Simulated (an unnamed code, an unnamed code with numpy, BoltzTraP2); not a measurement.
# WN2: polar coupling, polarons and model mobilities

Estimate the carrier mobilities of WN2 from masses, dielectric constants, phonons and deformation potentials. The cell was relaxed beforehand at this level; its volume lies 3.5 % under that of the starting entry.

Method: DFT LDA, scalar-relativistic, plane waves, PAW, in the unnamed code.

## Step 1: The starting structure

Symmetry: P-6m2, No. 187, hexagonal system. Conventional cell: a = 2.878 Å, b = 2.878 Å, c = 3.867 Å, α = 90.00°, β = 90.00°, γ = 120.00°. Nearest to W lie 6 N at 2.07 Å. N has 1 N at 1.40 Å and 3 W at 2.07 Å nearest. Farther neighbours and most contacts between anions are not listed.

## Step 2: Tighter thresholds

The runs that follow take small differences, which need a base closer to rest than an ordinary relaxation gives.

Contents of input.yaml:

```yaml
crystal:
  lattice:
    - [2.8778185699, 0.0, 0.0]
    - [-1.438909285, 2.492263989, 0.0]
    - [0.0, 0.0, 3.8672993846]
  atoms:
    - { symbol: W, position: [0.6666666667, 0.3333333333, 0.5] }
    - { symbol: "N", position: [0.0, 0.0, 0.8195014439] }
    - { symbol: "N", position: [0.0, 0.0, 0.1804985561] }
kpoints:
  mp_grid: { grid: [12, 12, 8] }
hamiltonian:
  xc: lda
scf:
  occupations: { method: fixed }
output:
  forces: true
  stress: true
  eigenvalues: true
relax:
  adjacent_minimum: "off"
  f_tol: 0.001
  max_steps: 60
  cell: { stress_tol: 0.01 }
```

Run with:

```sh
$ dft run input.yaml --threads 2 --pin off --max-ram 5120MiB --backend cpu --events-out ev --progress --plain --runs-dir out
```

Numbers of over 12 decimals in the logs are rounded to 6 here.

What it wrote:

```text
Engine: dft, aarch64-unknown-linux-gnu
Pseudopotentials: kind: paw
Pseudopotential: W, paw, valence charge 14, recommended cutoff 420 eV (normal), W.paw
Pseudopotential: N, paw, valence charge 5, recommended cutoff 420 eV (normal), N.paw
Functional definition: SPW92
  exchange = slater_x
  correlation = pw_c
Crystal: 3 atoms, lattice volume = 27.737 Å³
Basis set: ecut = 420 eV, 529 PW (Γ)
[...]
F+E_penalty+E_count = -10879.19570591 eV   max|allowed force component| = 2.971e-6 eV/Å   (the final SCF, on the basis selected at the relaxed cell)
  cell:  # Å, volume = 27.7371 Å³
    - [2.877829, 2.8867654402425083e-11, 0.0]
    - [-1.438914, 2.492273, 0.0]
    - [0.0, 0.0, 3.867240]
  atoms:
    - { symbol: W, position: [0.666667, 0.333333, 0.500000] }
    - { symbol: N, position: [-2.4671622770704488e-17, 0, 0.819512] }
    - { symbol: N, position: [-2.4671622770704488e-17, 0, 0.180488] }
[key lines of the parts left out:]
SCF converged after 5 iterations
Free energy (F): -10879.195706 eV
Fermi energy:    18.166896 eV
P = ⅓ Tr σ = 0.0006 GPa (0.006 kbar)
```

It took 16 s on 2 threads of Arm Neoverse V2, shared host; peak memory 0.34 GiB; 32 s of CPU time.

Little changed from the start: no atom moved by 0.005 Å and no cell edge by 0.1 %.

Numbers from this step:

| Quantity | Value |
| --- | --- |
| free energy | -10879.1957 eV |
| pressure | 6.42e-4 GPa |
| energy per atom | -3626.3986 eV |
| volume per atom | 9.246 Å³ |
| VBM k | 0.3333, 0.3333, -0.5 |
| CBM k | 0.25, 0.25, -0.5 |
| gap on the ground-state mesh | 1.259 eV |
| direct gap on the ground-state mesh | 1.750 eV |

## Step 3: Curvature at the band edges

Central differences along 13 directions give the curvature at each extremum. Two step lengths are used, which the caption names.

Contents of input.yaml:

```yaml
crystal:
  lattice:
    - [2.8778287656, 0.0, 0.0]
    - [-1.4389143828, 2.4922728187, 0.0]
    - [0.0, 0.0, 3.8672404181]
  atoms:
    - { symbol: W, position: [0.6666666667, 0.3333333333, 0.5] }
    - { symbol: "N", position: [0.0, 0.0, 0.8195116469] }
    - { symbol: "N", position: [0.0, 0.0, 0.1804883531] }
kpoints:
  mp_grid: { grid: [12, 12, 8] }
hamiltonian:
  xc: lda
scf:
  occupations: { method: gaussian, width: 0.01 }
  n_extra_bands: 9
output:
  eigenvalues: true
  eigenstates:
    kpoints:
      - [0.267878303, 0.267878303, -0.5]
      - [0.271542468, 0.26604622, -0.5]
      - [0.267878303, 0.271051563, -0.5]
      - [0.267878303, 0.267878303, -0.495076077]
      - [0.270469259, 0.268826659, -0.5]
      - [0.270469259, 0.264338991, -0.5]
      - [0.270469259, 0.266582825, -0.49651826]
      - [0.270469259, 0.266582825, -0.50348174]
      [... 204 more points cut here ...]
checkpoint:
  read: start.run
  write: ck
  compress: false
  write_wavefunctions: false
  write_every: 100000
```

What it wrote:

```text
[...]
Crystal: 3 atoms, lattice volume = 27.737 Å³
Basis set: ecut = 420 eV, 529 PW (Γ)
Bands: 21, of which v1, the nominal top of the filled ones, is band 12 counted from 1 (11 counted from 0)
Symmetry: 12 space group operations
[...]
k-points: 95 of 1152 (time reversal used)
[...]
--- Band table (eV; the first three rows and the last of 95) ---
  k-point 0: bands = [... 8 lower, 11.8595, 15.9933, 15.9933, 16.8155, 19.4282, 19.4282, 21.7962, 22.5388, ... 5 higher]
  k-point 1: bands = [... 8 lower, 11.9468, 15.6305, 15.6305, 16.6959, 19.7674, 19.7674, 21.8559, 22.4920, ... 5 higher]
  k-point 2: bands = [... 8 lower, 12.2037, 14.8764, 14.8764, 16.2419, 20.3385, 20.3385, 22.1240, 22.4940, ... 5 higher]
  k-point 94: bands = [... 8 lower, 11.7624, 14.2798, 14.4047, 18.1669, 19.9319, 20.0732, 22.5254, 24.0445, ... 5 higher]
[key lines of the parts left out:]
SCF converged after 6 iterations
Free energy (F): -10879.195706 eV
Fermi energy:    18.796330 eV
```

It took 6.3 s on 2 threads; peak memory 0.33 GiB.

Numbers from this step:

| Property | Result |
| --- | --- |
| gap | 1.225 eV |
| least direct gap at the extrema | 1.765 eV |

Principal masses from central differences at 0.008 and 0.03 1/Å; none where several bands meet, where no mass tensor could be fitted or where the gap at the point is too small for a parabola. Band extrema:

| band | point | k1 | k2 | k3 | valleys in the zone | degeneracy | E - E_VBM (eV) | direct gap there (eV) | m1 (m_e) | m2 (m_e) | m3 (m_e) | DOS mass of one valley (m_e) | conductivity mass (m_e) | non-parabolicity (1/eV) |
| --- | --- | --- | --- | --- | --- | --- | --- | --- | --- | --- | --- | --- | --- | --- |
| conduction | (0.27,0.27,-0.5) | 0.2679 | 0.2679 | -0.5 | 6 | 1 | 1.225 | 1.813 | 0.285 | 0.677 | 2 | 0.728 | 0.547 | - |
| conduction | Γ | 0 | 0 | 0 | 1 | 2 | 1.261 | 2.613 | - | - | - | - | - | - |
| conduction | K | 0.3333 | 0.3333 | 0 | 2 | 1 | 1.315 | 2.093 | 0.323 | 0.323 | 1.6 | 0.551 | 0.44 | - |
| valence | H | 0.3333 | 0.3333 | -0.5 | 2 | 1 | 0 | 1.765 | 0.321 | 0.489 | 0.489 | 0.425 | 0.416 | - |

The refined gap is 1.225 eV, 34 meV under the value on the ground-state mesh, which misses an extremum. Spin–orbit coupling is left out, and with these heavy atoms it can move the edges and change the masses.

## Step 4: Deformation potentials

Levels of different cells share no zero. Differences between bands need none; single edges are taken against the potential at the nuclei and a deep semicore band.

This step: DFT LDA, scalar-relativistic, plane waves, PAW (unnamed code with numpy post-processing).

Numbers from this step:

```
modulus for uniform scaling (Voigt)     : 408.6 GPa
conduction volume potential             : -2.12 eV, from the deepest semicore band
valence volume potential                : 1.096 eV, from the deepest semicore band
longitudinal constants                  : 642, 642, 1065 GPa, along x, y and z of the run's Cartesian frame, ions relaxed
effective acoustic potentials           : 5.41, 2.32 eV, electrons and holes, as the scattering model takes them: the volume part, with a shear part where a uniaxial potential or b and d were obtained; below cubic symmetry the r.m.s. over the strain directions that were run, each counted once
bulk modulus                            : 386.9 GPa
volume deformation potential of the gap : -3.216 eV, dE_gap/dlnV
pressure coefficient of the gap         : 4 meV/GPa
```

Central differences at +-0.005; hydro per unit volume strain; mean over a degenerate set; potential at the nuclei: smooth potential under a Gaussian of 0.2 Å, mean over atoms; neither reference gives absolute potentials. Deformation, by row:

| strain | band | point | kx (Å⁻¹) | ky (Å⁻¹) | kz (Å⁻¹) | dE/d(strain), from the electrostatic potential at the nuclei (eV) | the same from the deepest semicore band (eV) | lowest branch less the mean (eV) | highest branch less the mean (eV) |
| --- | --- | --- | --- | --- | --- | --- | --- | --- | --- |
| hydro | conduction | (0.27,0.27,-0.5) | -1.17 | 0 | -0.812 | -3.591 | -2.12 | - | - |
| hydro | conduction | Γ | 0 | 0 | 0 | -0.193 | 1.278 | 0 | 0 |
| hydro | conduction | K | -1.456 | 0 | 0 | -1.277 | 0.194 | - | - |
| hydro | valence | H | -1.456 | 0 | -0.812 | -0.375 | 1.096 | - | - |
| xx | conduction | (0.27,0.27,-0.5) | -1.17 | 0 | -0.812 | 0.342 | 1.511 | - | - |
| xx | conduction | (0.27,0.27,-0.5) | -0.585 | -1.013 | -0.812 | -1 | 0.17 | - | - |
| xx | conduction | Γ | 0 | 0 | 0 | 1.95 | 3.12 | -7.518 | 7.518 |
| xx | conduction | K | -1.456 | 0 | 0 | -6.294 | -5.124 | - | - |
| xx | valence | H | -1.456 | 0 | -0.812 | -1.176 | -0.007 | - | - |
| zz | conduction | (0.27,0.27,-0.5) | -1.17 | 0 | -0.812 | -9.685 | -7.601 | - | - |
| zz | conduction | Γ | 0 | 0 | 0 | -4.5 | -2.416 | 0 | 0 |
| zz | conduction | K | -1.456 | 0 | 0 | 8.729 | 10.81 | - | - |
| zz | valence | H | -1.456 | 0 | -0.812 | 1.193 | 3.277 | - | - |

One per cent more volume, by uniform scaling, moves the gap of 1.23 eV by -32 meV.

## Step 5: Linear response at Γ

Polar scattering is set by the two dielectric constants and the longitudinal optical modes, which linear response at the zone centre gives.

This step: DFT LDA, scalar-relativistic, plane waves, PAW (unnamed code).

input.yaml, the sections that differ from step 3:

```yaml
scf:
  occupations: { method: fixed }
output:
  eigenvalues: true
phonons:
  method: dfpt
  dielectric: true
  rigid_motions: translations
# crystal, kpoints, hamiltonian: as in step 3
# checkpoint: removed
```

What it wrote:

```text
[...]
Crystal: 3 atoms, lattice volume = 27.737 Å³
Basis set: ecut = 420 eV, 529 PW (Γ), exchange–correlation on 40×40×54 points (8 copies of the dense FFT grid, shifted against one another)
Bands: 16, of which v1, the nominal top of the filled ones, is band 12 counted from 1 (11 counted from 0)
[... 1 set-up line as in the run before ...]
k-points: 320 of 1152 (irreducible under 2 space group operations, time reversal used)
[...]
optical modes at Γ + LO–TO along q̂ = [1.0000, 0.0000, 0.0000]:
      ω (cm⁻¹)  modes    IR ((D/Å)²/amu)
[...]
optical modes at Γ + LO–TO along q̂ = [0.0000, 1.0000, 0.0000]:
      ω (cm⁻¹)  modes    IR ((D/Å)²/amu)
[...]
optical modes at Γ + LO–TO along q̂ = [0.0000, 0.0000, 1.0000]:
      ω (cm⁻¹)  modes    IR ((D/Å)²/amu)
        572.38      2             0.3316
        647.15      2             0.0000
        761.22      1             0.1609
       1126.74      1             0.0000
[key lines of the parts left out:]
SCF converged after 8 iterations
Free energy (F): -10879.195707 eV
Fermi energy:    18.166898 eV
```

It took 68 s on 2 threads; peak memory 0.82 GiB; 2.2 min of CPU time.

This step gave:

```
point group : -6m2
```

ε∞:

```
14.50  0.00  0.00
 0.00 14.50  0.00
 0.00  0.00 10.93
```

ε₀ (ions relaxed, fixed cell):

```
14.54  0.00  0.00
 0.00 14.54  0.00
 0.00  0.00 10.95
```

Born charge (rows field, columns displacement) (e), principal values of the symmetric part by kind of site:

| atom | atoms with these values | low | middle | high | mean |
| --- | --- | --- | --- | --- | --- |
| W1 | 1 | -0.4117 | 0.4180 | 0.4180 | 0.1414 |
| N2 | 2 | -0.2090 | -0.2090 | 0.2059 | -0.0707 |

In full for N2:

```
-0.2090  0.0000  0.0000
 0.0000 -0.2090  0.0000
 0.0000  0.0000  0.2059
```

Transverse modes. Lines of the infrared spectrum (strongest = 100):

```csv
position (cm⁻¹),label,"IR intensity ((D/A)^2/amu), degenerate modes summed, relative"
572,E',100
647,E'',0.0
760,A2'',49
1127,A1',0.0
```

No LO-TO term; unit eigenvectors of the mass-weighted matrix. Modes at Γ, with each element's share of the kinetic energy:

```
mode  frequency (cm⁻¹)  symmetry  W %  N %
   1               0.0         -   87   13
   2               0.0         -   87   13
   3               0.0         -   87   13
   4             572.4        E'   13   87
   5             572.4        E'   13   87
   6             647.2       E''    0  100
   7             647.2       E''    0  100
   8             760.5      A2''   13   87
   9            1126.7       A1'    0  100
```

Displacements in mode 4 (572.4 cm⁻¹), the largest set to 1:
```
W1   0.00 -0.15  0.00
N2   0.00  1.00  0.00
N3   0.00  1.00  0.00
```

Displacements in mode 8 (760.5 cm⁻¹), the largest set to 1:
```
W1   0.00  0.00 -0.15
N2   0.00  0.00  1.00
N3   0.00  0.00  1.00
```

The ions add only 0.03 to the dielectric constant, as the Born charges are small.

## Step 6: Models fed with these numbers

The masses and dielectric data now enter closed formulas: Feynman's polaron for polar coupling, and, with the potentials and the stiffness, relaxation times for acoustic, polar and impurity scattering.

This step: DFT LDA, scalar-relativistic, plane waves, PAW (unnamed code with numpy post-processing).

This step gave:

```yaml
electron_hydrogenic_level: 41.8 meV, effective-mass donor or acceptor, conductivity mass and static constant
electron_bohr_radius: 12.9 Å
hole_hydrogenic_level: 31.8 meV, effective-mass donor or acceptor, conductivity mass and static constant
hole_bohr_radius: 17 Å
froehlich_estimate_of_the_gap_shift: -0.3 meV, zero-point, weak-coupling estimate
wannier_exciton_binding: 18.2, 18.1 meV, with eps_inf and with eps_static
```

Parabolic valleys; elastic rates added, polar scattering with in-scattering (Rode's ladder). Electrons at 300 K, model:

```csv
n = N_ionised (cm^-3),mobility (cm²/Vs),|S| (uV/K),conductivity (S/cm),power factor (uW/cm K²)
1.00e15,4290,1163,0.688,0.93
1.00e16,3540,981,5.66,5.46
1.00e17,2080,818,33.3,22.3
1.00e18,784,662,126,55.1
1.00e19,260,474,417,93.6
1.00e20,162,239,2600,148
```

Parabolic valleys; elastic rates added, polar scattering with in-scattering (Rode's ladder). Holes at 300 K, model:

```
n = N_ionised (cm^-3)  mobility (cm²/Vs)  |S| (uV/K)  conductivity (S/cm)  power factor (uW/cm K²)
              1.00e15              39200        1009                 6.27                     6.38
              1.00e16              19000         845                 30.4                     21.7
              1.00e17               5580         697                 89.3                     43.4
              1.00e18               1310         528                  211                     58.8
              1.00e19                389         316                  623                     62.3
              1.00e20                171         121                 2740                     39.9
```

Isotropic Froehlich model, one effective LO mode; binding, v, w, mass and radius near 0 K, while the mobility takes v and w at 300 K. Polarons, by row:

```
 carrier  Froehlich alpha  alpha hw (meV)  Feynman binding energy (meV)     v     w  model mass v²/w² (band masses)  radius (Å)  Hellwarth mobility at 300 K (cm²/Vs)
electron          0.00209           0.165                         0.165  2.95  2.95                               1         460                                 52400
    hole          0.00159           0.126                         0.126  2.95  2.95                               1         689                                 90200
```

300 K, model. Mobility against carriers; values in cm²/Vs:

```csv
carriers (cm^-3),"electron, mobility","hole, mobility"
1.0e15,4290,39200
1.0e16,3540,19000
1.0e17,2080,5580
1.0e18,784,1310
1.0e19,260,389
1.0e20,162,171
```

Models at n = N_ionised = 1e16 cm^-3; no intervalley or optical deformation scattering. Table of electron mobility by temperature; values in cm²/Vs:

```csv
temperature (K),Hellwarth polaron,acoustic,polar optical,impurity,total
100,9.2e6,25000,6.9e7,14600,6950
150,6.3e5,13600,3.4e6,23700,6290
200,1.8e5,8840,7.1e5,33800,5230
300,52400,4810,1.4e5,56100,3540
400,29300,3130,55000,80800,2510
500,20700,2240,31500,1.1e5,1870
700,13800,1350,16800,1.7e5,1180
```

Models at n = N_ionised = 1e16 cm^-3; no intervalley or optical deformation scattering. Table of hole mobility by temperature; values in cm²/Vs:

| temperature (K) | Hellwarth polaron | acoustic | polar optical | impurity | total |
| --- | --- | --- | --- | --- | --- |
| 100 | 1.6e7 | 4.0e5 | 1.2e8 | 16100 | 14500 |
| 150 | 1.1e6 | 2.2e5 | 5.8e6 | 25800 | 19100 |
| 200 | 3.0e5 | 1.4e5 | 1.2e6 | 36500 | 20700 |
| 300 | 90200 | 77100 | 2.3e5 | 60200 | 19000 |
| 400 | 50400 | 50100 | 95000 | 86400 | 15900 |
| 500 | 35700 | 35800 | 54500 | 1.2e5 | 13200 |
| 700 | 23800 | 21600 | 29000 | 1.8e5 | 9600 |

Formulas: α = (e²/4πε₀ħ)(1/ε∞ − 1/ε₀)√(m/2ħω) with the density-of-states mass of one valley; Feynman's variational v and w at temperature (Ōsaka), with Hellwarth's mobility on the conductivity mass; acoustic rate ∝ D² kT g(E)/C; Brooks–Herring impurities; elastic rates added at each energy, and the polar term solved with its in-scattering on Rode's ladder of energies E ± ħω; hydrogenic level 13.6 eV · m/ε₀² on the conductivity mass. The relaxation-time rows were computed again from the same inputs, since a first pass had left out the in-scattering and read low.

The models took:

| Quantity | Value |
| --- | --- |
| masses from | DFT LDA, scalar-relativistic, plane waves, PAW  |
| coupling from | DFT LDA, scalar-relativistic, plane waves, PAW  |
| ε∞ | 13.31  |
| ε static | 13.34  |
| LO energy | 78.83 meV, effective (Hellwarth-Biaggio B) |
| longitudinal modulus | 783 GPa |
| potential reference | deepest semicore band  |
| electron DOS mass | 0.728 m_e, one valley and band |
| electron conductivity mass | 0.547 m_e |
| electron valleys or bands | 6  |
| electron deformation potential | 5.41 eV (0.5 at least) |
| hole DOS mass | 0.425 m_e, one valley and band |
| hole conductivity mass | 0.416 m_e |
| hole valleys or bands | 2  |
| hole deformation potential | 2.32 eV (0.5 at least) |

## Step 7: Results

* electron polaron: α = 0.00209, binding 0.165 meV, Hellwarth mobility (polar modes) 52400 cm²/Vs at 300 K
* hole polaron: α = 0.00159, binding 0.126 meV, Hellwarth mobility (polar modes) 90200 cm²/Vs at 300 K
* electron mobility, model, 300 K, 1e17 cm⁻³: 2080 cm²/Vs
* hole mobility, model, 300 K, 1e17 cm⁻³: 5580 cm²/Vs
* electron hydrogenic level: 41.8 meV, effective-mass donor or acceptor, conductivity mass and static constant
* electron bohr radius: 12.9 Å
* hole hydrogenic level: 31.8 meV, effective-mass donor or acceptor, conductivity mass and static constant
* hole bohr radius: 17 Å
* Fröhlich estimate of the gap shift: -0.3 meV, zero-point, weak-coupling estimate
* Wannier exciton binding: 18.2, 18.1 meV, with eps_inf and with eps_static

The relaxation-time mobilities include in-scattering, computed again from the inputs after a first pass without it. Both carriers couple weakly to the polar modes (α under 1), and a band picture holds. Two models stand side by side: the polaron model dresses the carrier and counts polar modes alone, while the relaxation-time model keeps the bare mass and adds acoustic and impurity scattering, so their mobilities need not agree. Hellwarth's formula also reads low where kT is well under the phonon energy, by about 3kT/2ħω. For electrons at 300 K and 1e16 cm⁻³ the acoustic scattering limits the model's mobility. For holes at 300 K and 1e16 cm⁻³ the impurity scattering limits the model's mobility. The pressure coefficient in the table follows from the strain along each axis, since pressure strains this cell unevenly. The masses differ strongly by direction, which one averaged mobility hides. These are closed-form models on parabolic, isotropic bands, good for trends. They leave out intervalley, optical deformation and piezoelectric scattering, so where polar coupling is weak the mobilities can be several times too high, for holes up to ten times. The order of the valleys is fragile: by their volume potentials in LDA the Γ valley drops below the k = (0.27, 0.27, -0.5) valley at a volume change of about -1.1 %. Semilocal functionals usually give gaps that are too small, and light masses that are too light along with them. Spin–orbit coupling is left out, which can shift and split bands of the heavier elements. Below cubic symmetry pressure strains the axes unequally, so the pressure coefficient is built from the potentials along the axes and differs from −a/B.

[Launcher and loader lines and one remark on files are left out of these logs.]

[Logs are printed without paths, hosts, clocks, repeated set-up lines and the standing remarks that a program may print on its own settings, such as how far it seeks lower states.]

[Hosts, paths, dates, database ids (printed as entryN), source tags and the programs' standing remarks are cut or masked in the printed files.]
